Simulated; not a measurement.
## ZrRu (Pm-3m): heat capacity C_V against temperature, fitted and tested on a withheld row

System: ZrRu (Pm-3m), 1 Zr and 1 Ru in the cell. Cell as run: a = 3.232, b = 3.232, c = 3.232 Å, angles 90.0, 90.0, 90.0°, 2 atoms. From the study “ZrRu (Pm-3m): phonons and vibrational spectra”.

Method: DFT PBEsol, scalar-relativistic, plane waves, PAW; PAW set soft_1. Settings shared by all rows: cutoff 420 eV, 16×16×16 k-mesh, 4×4×4 q-mesh, Methfessel-Paxton occupations, smearing width 0.2 eV, PAW set soft 1. These are harmonic frequencies at zero temperature: anharmonic shifts, linewidths and thermal expansion are left out.

Harmonic thermodynamic functions per atom, from the density of states. Interpolated from a 4×4×4 q mesh.

Computed values, one withheld:

```tsv
temperature (K)	heat capacity C_V (J/mol-atom/K)
0	0.00
50	5.31
100	15.31
200	21.86
300	?
400	24.12
500	24.41
600	24.57
700	24.67
800	24.73
900	24.78
1000	24.81
```

Q: What heat capacity C_V should the row at temperature = 300 K hold? Fit a suitable law to the other rows.

**Law.** At high temperature the harmonic heat capacity approaches 3R as C_V = 3R (1 − Θ²/20T² + b/T⁴), a parabola in 1/T², with Θ the second-moment Debye temperature. Only rows above 0.85 × 3R are used. In symbols, C_V = c0 + c1 w + c2 w², w = 10⁴/T², with heat capacity C_V in J/mol-atom/K.

**Fit.** Least squares on 8 rows gives c0 = 24.9428, c1 = -13.4781 and c2 = 4.5884.

```tsv
temperature (K)	w	computed	fit	computed − fit
200	0.25	21.86	21.860	0.000
400	0.0625	24.12	24.118	0.002
500	0.04	24.41	24.411	-0.001
600	0.027778	24.57	24.572	-0.002
700	0.020408	24.67	24.670	0.000
800	0.015625	24.73	24.733	-0.003
900	0.012346	24.78	24.777	0.003
1000	0.01	24.81	24.808	0.002
```

The intercept, 24.94, stands against 3R = 24.94 J/(mol K). From the linear term, Θ = √(−20 × 10⁴ c1 / c0) = 329 K.

**Prediction.** At temperature = 300 K, w = 0.11111, so the law predicts 23.502 J/mol-atom/K. The computed value is 23.50 J/mol-atom/K, within one unit of its last digit of the prediction. The row lies between fitted rows, so this is an interpolation. The miss is of the size of the rounding of the printed values.

Measured cost: 10 min on 4 threads of Arm Neoverse V1, shared host (DFPT phonons, PBEsol, ZrRu, 2 atoms, k-mesh 16×16×16, cutoff 420 eV, q-mesh 4×4×4).

[Logs are printed without paths, hosts, clocks, repeated set-up lines and the standing remarks that a program may print on its own settings, such as how far it seeks lower states.]

[Hosts, paths, dates, database ids (printed as entryN), source tags and the programs' standing remarks are cut or masked in the printed files.]
